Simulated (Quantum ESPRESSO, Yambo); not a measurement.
# Excitons of NaCuO2 (C2/m): kernels and approximations, part 2 of 3

Wanted: excitons and ε₂ of NaCuO2 (C2/m), with cost.

Quantum ESPRESSO 7.5 and Yambo 5.3.0; PBEsol and many-body steps on it, plane waves. Known limits of the many-body steps: not at the basis limit; d shell near the gap, gap tends to lie low; coarse k mesh; bindings not settled in the k mesh.

So far. Step 4 (Screening and self-energy, 4×4×2 mesh, 211 bands …): The gap on the mesh goes from 0.57 eV to 2.25 eV, a correction of +1.68 eV. Step 5 (Excitons): The lowest state lies at 1.505 eV, 1.286 eV under the direct gap.

In doubt: a PseudoDojo file used here is known to give poor structures and forces, which bears on pressures, cells, forces and phonons.

### 6. Levels from G0W0

This step: Bethe-Salpeter equation on PBEsol with G0W0 levels, plane waves, norm-conserving pseudopotentials.

File bse4.in:

```
optics
bss
bse
em1s
dipoles
rim_cut
RandQpts= 1000000
RandGvec= 1 RL
Chimod= "HARTREE"
BSKmod= "SEX"
BSEmod= "resonant"
BSSmod= "d"
BSENGexx= 30 Ry
BSENGBlk= 6 Ry
% BSEQptR
 1 | 1 |
%
% BSEBands
 15 | 22 |
%
% BEnRange
 0 | 6 | eV
%
% BDmRange
 0.1 | 0.1 | eV
%
BEnSteps= 121
% BLongDir
 1 | 0 | 0 |
%
% BndsRnXs
 1 | 108 |
%
NGsBlkXs= 6 Ry
% LongDrXs
 1 | 1 | 1 |
%
KfnQPdb= "E < ./gw1/ndb.QP"
WRbsWF
```

Run with:

```bash
> OMP_NUM_THREADS=1 mpirun -n 4 yambo -F bse4.in -J bse4,bse3_W -C bse4 > bse4.log
```

The log of the run:

```text
 Yambo, version 5.3.0

 [02] CORE Variables Setup
 =========================

  [... cell, symmetries and grids as in the set-up ...]

  [02.05] Energies & Occupations
  ==============================

  [X] === General ===
  [X] Electronic Temperature                        :  0.000000  0.000000 [eV K]
  [X] Bosonic    Temperature                        :  0.000000  0.000000 [eV K]
  [X] Finite Temperature mode                       : no
  [X] El. density                                   :  0.87339E+24 [cm-3]
  [X] Fermi Level                                   :  6.993651 [eV]

  [X] === Gaps and Widths ===
  [X] Conduction Band Min                           :  0.569307 [eV]
  [X] Valence Band Max                              :  0.000000 [eV]
  [X] Filled Bands                                  :  20
  [X] Empty Bands                                   :   21  211
  [X] Direct Gap                                    :  1.083815 [eV]
  [X] Direct Gap localized at k                     :   4
  [X] Indirect Gap                                  :  0.569307 [eV]
  [X] Indirect Gap between kpts                     :   2   4
  [X] Last valence band width                       :  0.672014 [eV]
  [X] 1st conduction band width                     :  1.282529 [eV]

 [03] Transferred momenta grid and indexing
 ==========================================

 IBZ Q-points                                      :  14
 BZ  Q-points                                      :   32

 K/Q-points units:
 rlu = crystal or reduced units; cc = cartesian coordinates; iku = interal k-units

 Q [ 1]         [rlu]:  0.000000  0.000000  0.000000
 Q [ 2]         [rlu]:  0.27678E-17  0.35076E-17 -0.50000
 Q [ 3]         [rlu]: -0.10932E-18  0.25000     -0.37807E-16
[...]
[K+QP] === Gaps and Widths ===
  [K+QP] Conduction Band Min                        :  2.250909 [eV]
  [K+QP] Valence Band Max                           :  0.000000 [eV]
  [K+QP] Filled Bands                               :  20
  [K+QP] Empty Bands                                :   21  211
  [K+QP] Direct Gap                                 :  2.790483 [eV]
  [K+QP] Direct Gap localized at k                  :   4
  [K+QP] Indirect Gap                               :  2.250909 [eV]
  [K+QP] Indirect Gap between kpts                  :   2   4
  [K+QP] Last valence band width                    :  0.683332 [eV]
  [K+QP] 1st conduction band width                  :  1.395264 [eV]

  [coarse-grid] Minimum Bare Gap        [ev]:  0.569307
  [coarse-grid] Minimum Gap Correction  [ev]:  1.681602

  Eqp @ K [ 1]
  -112.7460  -70.6562  -70.6261  -69.5684  -49.6102  -21.7642  -21.6594  -21.6361
  -18.41437 -16.90536  -6.32835  -5.66005  -3.65021  -2.69760  -2.34615  -1.89869
   -1.91997  -1.56615  -1.02083  -0.08209   3.49025   4.85986   8.83947  10.62795
[...]
Eqp @ K [ 2]
[...]
Eqp @ K [ 3]
[...]
Eqp @ K [ 8]
[...]
Eqp @ K [ 9]
[...]
[... 13 further rows ...]
   13.56147  13.86821  14.30902  20.14265  20.53637  21.00083  23.20140  25.01151
   25.07003  25.92941  26.54903  27.10667  28.85786  29.45507  30.48093  30.48889

 [06] Dipoles
 ============

  [06.01] Setup: observables and procedures
  =========================================

  [WARNING] [r,Vnl^pseudo] included in position and velocity dipoles.

  [WARNING] In case H contains other non local terms, these are neglected

 [07] Static Dielectric Matrix
 =============================

    [08.01.05.02] Main kernel loop
    ==============================

    [08.01.05.03] Wave-Function Phases
    ==================================

    [BSE] WF phases found       :  78.57143 [o/o]

   [08.01.06] BSE solver(s) @q1
   ============================

   [08.01.07] Diago Solver @q1
   ===========================

 [11] Game Over & Game summary
```

This step gave:

```
transitions in the window                                      : 384
direct gap of the transition levels                            : 2.790 eV
lowest state                                                   : 1.600 eV
first strong exciton (over a fiftieth of the strongest listed) : 1.932 eV
binding of the lowest state below the direct gap               : 1.190 eV
Coulomb term of one mesh cell                                  : 0.5502 eV
```

The lowest state lies at 1.600 eV, 1.190 eV under the direct gap.

### 7. Triplet (no exchange term)

This step: Bethe-Salpeter equation on PBEsol with a scissors shift, plane waves, norm-conserving pseudopotentials.

bse5.in, as its differences from bse4.in of step 6:

```diff
@@ -12,3 +12,3 @@
 BSSmod= "d"
-BSENGexx= 30 Ry
+BSENGexx= 1 RL
 BSENGBlk= 6 Ry
@@ -37,3 +37,5 @@
 %
-KfnQPdb= "E < ./gw1/ndb.QP"
+% KfnQP_E
+ 1.707 | 1.0 | 1.0 |
+%
 WRbsWF
```

Run with:

```bash
> OMP_NUM_THREADS=1 mpirun -n 4 yambo -F bse5.in -J bse5,bse3_W -C bse5 > bse5.log
```

The log of the run:

```text
 Yambo, version 5.3.0

 [02] CORE Variables Setup
 =========================

  [... cell, symmetries and grids as in the set-up ...]

  [02.05] Energies & Occupations
  ==============================

  [X] === General ===
  [X] Electronic Temperature                        :  0.000000  0.000000 [eV K]
  [X] Bosonic    Temperature                        :  0.000000  0.000000 [eV K]
  [X] Finite Temperature mode                       : no
  [X] El. density                                   :  0.87339E+24 [cm-3]
  [X] Fermi Level                                   :  6.993651 [eV]

  [X] === Gaps and Widths ===
  [X] Conduction Band Min                           :  0.569307 [eV]
  [X] Valence Band Max                              :  0.000000 [eV]
  [X] Filled Bands                                  :  20
  [X] Empty Bands                                   :   21  211
  [X] Direct Gap                                    :  1.083815 [eV]
  [X] Direct Gap localized at k                     :   4
  [X] Indirect Gap                                  :  0.569307 [eV]
  [X] Indirect Gap between kpts                     :   2   4
  [X] Last valence band width                       :  0.672014 [eV]
  [X] 1st conduction band width                     :  1.282529 [eV]

 [03] Transferred momenta grid and indexing
 ==========================================

 IBZ Q-points                                      :  14
 BZ  Q-points                                      :   32

 K/Q-points units:
 rlu = crystal or reduced units; cc = cartesian coordinates; iku = interal k-units

 Q [ 1]         [rlu]:  0.000000  0.000000  0.000000
 Q [ 2]         [rlu]:  0.27678E-17  0.35076E-17 -0.50000
 Q [ 3]         [rlu]: -0.10932E-18  0.25000     -0.37807E-16
[...]
[K+QP] === Gaps and Widths ===
  [K+QP] Conduction Band Min                        :  2.276307 [eV]
  [K+QP] Valence Band Max                           :  0.000000 [eV]
  [K+QP] Filled Bands                               :  20
  [K+QP] Empty Bands                                :   21  211
  [K+QP] Direct Gap                                 :  2.790815 [eV]
  [K+QP] Direct Gap localized at k                  :   4
  [K+QP] Indirect Gap                               :  2.276307 [eV]
  [K+QP] Indirect Gap between kpts                  :   2   4
  [K+QP] Last valence band width                    :  0.672014 [eV]
  [K+QP] 1st conduction band width                  :  1.282529 [eV]

  [coarse-grid] Minimum Bare Gap        [ev]:  0.569307
  [coarse-grid] Minimum Gap Correction  [ev]:  1.707000

  Eqp @ K [ 1]
  -112.6754  -70.5857  -70.5556  -69.4979  -49.5397  -21.6937  -21.5889  -21.5656
  -18.34385 -16.83483  -6.25783  -5.58953  -3.57968  -2.62708  -2.27563  -1.85983
   -1.85427  -1.67998  -1.21897  -0.06994   3.47106   5.56418   9.54379  11.33227
[...]
Eqp @ K [ 2]
[...]
Eqp @ K [ 3]
[...]
Eqp @ K [ 8]
[...]
Eqp @ K [ 9]
[...]
[... 13 further rows ...]
   14.13100  14.43775  14.87855  20.71219  21.10591  21.57037  23.77093  25.58104
   25.63956  26.49894  27.11857  27.67621  29.42739  30.02460  31.05046  31.05842

 [06] Dipoles
 ============

  [06.01] Setup: observables and procedures
  =========================================

  [WARNING] [r,Vnl^pseudo] included in position and velocity dipoles.

  [WARNING] In case H contains other non local terms, these are neglected

 [07] Static Dielectric Matrix
 =============================

    [08.01.05.02] Main kernel loop
    ==============================

    [08.01.05.03] Wave-Function Phases
    ==================================

    [BSE] WF phases found       :  78.57143 [o/o]

   [08.01.06] BSE solver(s) @q1
   ============================

   [08.01.07] Diago Solver @q1
   ===========================

 [11] Game Over & Game summary
```

The lowest triplet lies at 1.016 eV; without spin-orbit coupling triplets are dark, so no spectrum is read.

### 8. Field along z

File bse6.in:

```
optics
bss
bse
em1s
dipoles
rim_cut
RandQpts= 1000000
RandGvec= 1 RL
Chimod= "HARTREE"
BSKmod= "SEX"
BSEmod= "resonant"
BSSmod= "h"
BSENGexx= 30 Ry
BSENGBlk= 6 Ry
% BSEQptR
 1 | 1 |
%
% BSEBands
 13 | 22 |
%
% BEnRange
 0 | 8 | eV
%
% BDmRange
 0.1 | 0.1 | eV
%
BEnSteps= 161
% BLongDir
 0 | 0 | 1 |
%
% BndsRnXs
 1 | 108 |
%
NGsBlkXs= 6 Ry
% LongDrXs
 1 | 1 | 1 |
%
% KfnQP_E
 1.707 | 1.0 | 1.0 |
%
BSHayTrs= -0.02
```

Run with:

```bash
> OMP_NUM_THREADS=1 mpirun -n 4 yambo -F bse6.in -J bse6,bse3_W -C bse6 > bse6.log
```

The log of the run:

```text
 Yambo, version 5.3.0

 [02] CORE Variables Setup
 =========================

  [... cell, symmetries and grids as in the set-up ...]

  [02.05] Energies & Occupations
  ==============================

  [X] === General ===
  [X] Electronic Temperature                        :  0.000000  0.000000 [eV K]
  [X] Bosonic    Temperature                        :  0.000000  0.000000 [eV K]
  [X] Finite Temperature mode                       : no
  [X] El. density                                   :  0.87339E+24 [cm-3]
[...]
============================

   [08.01.07] Haydock Solver in the optics basis @q1 using the hermitian scheme
   ============================================================================

   Accuracy (requested)      : -0.020000 [o/o]

   [WARNING] [EPS_extend] Possible inaccuracy in the EPS prolungation

   [WARNING] [EPS_extend] Possible inaccuracy in the EPS prolungation

   [WARNING] [EPS_extend] Possible inaccuracy in the EPS prolungation

[...]
[WARNING] [EPS_extend] Possible inaccuracy in the EPS prolungation

   [WARNING] [EPS_extend] Possible inaccuracy in the EPS prolungation
   Iterations                :   85

 [11] Game Over & Game summary
```

Numbers from this step:

```
transitions in the window           : 512
direct gap of the transition levels : 2.791 eV
```

The ε₂ has structure finer than the step of the table below, so its rows give means over 0.25 eV, whole bins alone (the curve runs from 0 to 8 eV). Peaks (eV: height): BSE 2.700: 9.21, 3.650: 2.53, 6.650: 3.85; no electron-hole interaction 3.000: 5.55, 3.700: 10.9, 5.300: 13.1, 6.400: 11.5.

Field along z; broadening 0.1 eV; transition window only. Limits: finite bands, cutoff and mesh; d shell near the gap, gap tends to lie low; coarse k mesh; exciton not shown settled in the k mesh. Table of ε₂ by photon energy; means over each step:

```tsv
photon energy (eV)	BSE	no electron-hole interaction
0.25	0.0322	0.0380
0.50	0.0389	0.0439
0.75	0.0487	0.0513
1.00	0.0636	0.0612
1.25	0.0897	0.0746
1.50	0.149	0.0940
1.75	0.441	0.124
2.00	0.756	0.176
2.25	0.807	0.284
2.50	3.29	0.639
2.75	6.49	2.50
3.00	2.30	4.61
3.25	1.05	3.65
3.50	1.34	4.88
3.75	2.05	8.18
4.00	1.34	2.50
4.25	0.811	1.87
4.50	0.308	1.17
4.75	0.260	1.16
5.00	0.234	2.98
5.25	0.266	10.5
5.50	0.410	4.06
5.75	0.685	1.46
6.00	0.463	1.51
6.25	1.23	5.55
6.50	1.73	8.73
6.75	2.51	4.72
7.00	0.941	2.33
7.25	1.51	0.883
7.50	1.43	0.849
7.75	0.946	0.446
```

### 9. Beyond Tamm-Dancoff

File bse7.in:

```
optics
bss
bse
em1s
dipoles
rim_cut
RandQpts= 1000000
RandGvec= 1 RL
Chimod= "HARTREE"
BSKmod= "SEX"
BSEmod= "coupling"
BSSmod= "d"
BSENGexx= 30 Ry
BSENGBlk= 6 Ry
% BSEQptR
 1 | 1 |
%
% BSEBands
 15 | 22 |
%
% BEnRange
 0 | 6 | eV
%
% BDmRange
 0.1 | 0.1 | eV
%
BEnSteps= 121
% BLongDir
 1 | 0 | 0 |
%
% BndsRnXs
 1 | 108 |
%
NGsBlkXs= 6 Ry
% LongDrXs
 1 | 1 | 1 |
%
% KfnQP_E
 1.707 | 1.0 | 1.0 |
%
WRbsWF
```

Run with:

```bash
> OMP_NUM_THREADS=1 mpirun -n 4 yambo -F bse7.in -J bse7,bse3_W -C bse7 > bse7.log
```

The log of the run:

```text
 Yambo, version 5.3.0

 [02] CORE Variables Setup
 =========================

  [... cell, symmetries and grids as in the set-up ...]

  [02.05] Energies & Occupations
  ==============================

  [X] === General ===
  [X] Electronic Temperature                        :  0.000000  0.000000 [eV K]
  [X] Bosonic    Temperature                        :  0.000000  0.000000 [eV K]
  [X] Finite Temperature mode                       : no
  [X] El. density                                   :  0.87339E+24 [cm-3]
[...]
=========================================

  [WARNING] [r,Vnl^pseudo] included in position and velocity dipoles.

  [WARNING] In case H contains other non local terms, these are neglected

 [07] Static Dielectric Matrix
 =============================

    [08.01.05.02] Main kernel loop
    ==============================

    [08.01.05.03] Wave-Function Phases
    ==================================

    [BSE] WF phases found       :  78.57143 [o/o]

   [08.01.06] BSE solver(s) @q1
   ============================

   [08.01.07] Diago Solver @q1
   ===========================

   [WARNING] Parallel non-herm diag not yet implemented. Switching to LK

 [11] Game Over & Game summary
```

This step gave:

- transitions in the window: 384
- direct gap of the transition levels: 2.791 eV
- lowest state: 1.430 eV
- first strong exciton (over a fiftieth of the strongest listed): 1.900 eV
- binding of the lowest state below the direct gap: 1.361 eV
- Coulomb term of one mesh cell: 0.5502 eV

The lowest state lies at 1.430 eV, 1.361 eV under the direct gap.

The ε₂ has structure finer than the step of the table below, so its rows give means over 0.25 eV, whole bins alone (the curve runs from 0 to 6 eV). Peaks (eV: height): BSE 2.450: 0.850, 2.850: 0.835, 3.800: 0.269, 4.800: 0.236; no electron-hole interaction 2.800: 0.692, 3.200: 0.930, 4.150: 0.502, 5.300: 1.02.

Field along x; broadening 0.1 eV; transition window only. Limits: finite bands, cutoff and mesh; d shell near the gap, gap tends to lie low; coarse k mesh. The ε₂ by photon energy; means over each step:

```tsv
photon energy (eV)	BSE	no electron-hole interaction
0.25	0.00196	0.00145
0.50	0.00407	0.00298
0.75	0.00655	0.00469
1.00	0.00975	0.00670
1.25	0.0144	0.00924
1.50	0.0225	0.0127
1.75	0.0467	0.0179
2.00	0.0858	0.0268
2.25	0.257	0.0464
2.50	0.749	0.118
2.75	0.709	0.499
3.00	0.555	0.691
3.25	0.179	0.764
3.50	0.130	0.399
3.75	0.234	0.413
4.00	0.145	0.378
4.25	0.106	0.420
4.50	0.103	0.170
4.75	0.211	0.117
5.00	0.139	0.243
5.25	0.180	0.811
5.50	0.160	0.376
5.75	0.200	0.202
```

### 10. Finite momentum (q 2)

bse8.in, as its differences from bse7.in of step 9:

```diff
@@ -10,3 +10,3 @@
 BSKmod= "SEX"
-BSEmod= "coupling"
+BSEmod= "resonant"
 BSSmod= "d"
@@ -15,6 +15,6 @@
 % BSEQptR
- 1 | 1 |
+ 2 | 2 |
 %
 % BSEBands
- 15 | 22 |
+ 16 | 22 |
 %
```

Run with:

```bash
> OMP_NUM_THREADS=1 mpirun -n 4 yambo -F bse8.in -J bse8,bse3_W -C bse8 > bse8.log
```

The log of the run:

```text
 Yambo, version 5.3.0

 [02] CORE Variables Setup
 =========================

  [... cell, symmetries and grids as in the set-up ...]

  [02.05] Energies & Occupations
  ==============================

  [X] === General ===
  [X] Electronic Temperature                        :  0.000000  0.000000 [eV K]
  [X] Bosonic    Temperature                        :  0.000000  0.000000 [eV K]
  [X] Finite Temperature mode                       : no
  [X] El. density                                   :  0.87339E+24 [cm-3]
[...]
[06] Dipoles
 ============

  [06.01] Setup: observables and procedures
  =========================================

  [WARNING] [r,Vnl^pseudo] included in position and velocity dipoles.

  [WARNING] In case H contains other non local terms, these are neglected

 [07] Static Dielectric Matrix
 =============================

    [08.01.05.02] Main kernel loop
    ==============================

    [08.01.05.03] Wave-Function Phases
    ==================================

    [BSE] WF phases found       :  78.57143 [o/o]

   [08.01.06] BSE solver(s) @q2
   ============================

   [08.01.07] Diago Solver @q2
   ===========================

 [11] Game Over & Game summary
```

This step gave:

- transitions in the window: 320
- lowest state: 1.524 eV
- first strong exciton (over a fiftieth of the strongest listed): 1.524 eV

The lowest state lies at 1.524 eV.

The ε₂ has structure finer than the step of the table below, so its rows give means over 0.2 eV, whole bins alone (the curve runs from 0 to 6 eV). Peaks (eV: height): BSE 3.00: 2.31, 3.75: 2.66, 4.15: 2.26; no electron-hole interaction 4.00: 5.94, 5.25: 11.4.

Longitudinal response along q; broadening 0.1 eV; transition window only; momentum transfer q number 2. Limits: finite bands, cutoff and mesh; d shell near the gap, gap tends to lie low; coarse k mesh; exciton not shown settled in the k mesh. Table of ε₂ by photon energy; means over each step:

```tsv
photon energy (eV)	BSE	no electron-hole interaction
0.2	0.0129	0.0166
0.4	0.0145	0.0184
0.6	0.0166	0.0205
0.8	0.0193	0.0230
1.0	0.0229	0.0261
1.2	0.0285	0.0300
1.4	0.0415	0.0349
1.6	0.0547	0.0414
1.8	0.0660	0.0503
2.0	0.109	0.0632
2.2	0.202	0.0838
2.4	0.319	0.123
2.6	0.918	0.231
2.8	1.03	0.711
3.0	1.95	1.02
3.2	1.32	0.957
3.4	0.962	1.39
3.6	1.98	1.68
3.8	2.13	4.10
4.0	1.55	5.36
4.2	1.67	2.35
4.4	0.476	1.09
4.6	0.210	0.741
4.8	0.176	0.804
5.0	0.191	1.88
5.2	0.135	8.18
5.4	0.126	6.02
5.6	0.205	1.37
5.8	0.670	0.590
```

### 11. Finite momentum (q 3)

bse9.in, as its differences from bse8.in of step 10:

```diff
@@ -15,3 +15,3 @@
 % BSEQptR
- 2 | 2 |
+ 3 | 3 |
 %
```

Run with:

```bash
> OMP_NUM_THREADS=1 mpirun -n 4 yambo -F bse9.in -J bse9,bse3_W -C bse9 > bse9.log
```

The log of the run:

```text
 Yambo, version 5.3.0

 [02] CORE Variables Setup
 =========================

  [... cell, symmetries and grids as in the set-up ...]

  [02.05] Energies & Occupations
  ==============================

  [X] === General ===
  [X] Electronic Temperature                        :  0.000000  0.000000 [eV K]
  [X] Bosonic    Temperature                        :  0.000000  0.000000 [eV K]
  [X] Finite Temperature mode                       : no
  [X] El. density                                   :  0.87339E+24 [cm-3]
[...]
[06] Dipoles
 ============

  [06.01] Setup: observables and procedures
  =========================================

  [WARNING] [r,Vnl^pseudo] included in position and velocity dipoles.

  [WARNING] In case H contains other non local terms, these are neglected

 [07] Static Dielectric Matrix
 =============================

    [08.01.05.02] Main kernel loop
    ==============================

    [08.01.05.03] Wave-Function Phases
    ==================================

    [BSE] WF phases found       :  78.57143 [o/o]

   [08.01.06] BSE solver(s) @q3
   ============================

   [08.01.07] Diago Solver @q3
   ===========================

 [11] Game Over & Game summary
```

This step gave:

```
transitions in the window                                      : 320
lowest state                                                   : 1.286 eV
first strong exciton (over a fiftieth of the strongest listed) : 1.286 eV
```

The lowest state lies at 1.286 eV.

The ε₂ has structure finer than the step of the table below, so its rows give means over 0.25 eV, whole bins alone (the curve runs from 0 to 6 eV). Peaks (eV: height): BSE 5.000: 17.6; no electron-hole interaction 4.800: 8.05, 5.450: 12.1.

Longitudinal response along q; broadening 0.1 eV; transition window only; momentum transfer q number 3. Limits: finite bands, cutoff and mesh; d shell near the gap, gap tends to lie low; coarse k mesh; exciton not shown settled in the k mesh. ε₂ against photon energy; means over each step:

```tsv
photon energy (eV)	BSE	no electron-hole interaction
0.25	0.0206	0.0225
0.50	0.0236	0.0255
0.75	0.0277	0.0293
1.00	0.0349	0.0342
1.25	0.0561	0.0406
1.50	0.0593	0.0498
1.75	0.0890	0.0646
2.00	0.204	0.0977
2.25	0.315	0.234
2.50	0.267	0.486
2.75	0.294	0.552
3.00	0.937	0.406
3.25	1.75	0.472
3.50	1.10	1.22
3.75	0.938	2.62
4.00	1.12	4.59
4.25	2.28	4.57
4.50	3.52	4.64
4.75	4.07	6.79
5.00	13.3	3.88
5.25	4.42	4.22
5.50	1.05	8.61
5.75	0.540	1.83
```

(Continued in part 3 of 3.)

[Paths, hosts, dates, memory and timing lines, banners, echoed tables and standing remarks are left out of the program output.]

[Logs are printed without paths, hosts, clocks, repeated set-up lines and the standing remarks that a program may print on its own settings, such as how far it seeks lower states.]

[Runs of the session that timed out or met a known fault of the program may be left out.]

[Hosts, paths, dates, database ids (printed as entryN), source tags and the programs' standing remarks are cut or masked in the printed files.]
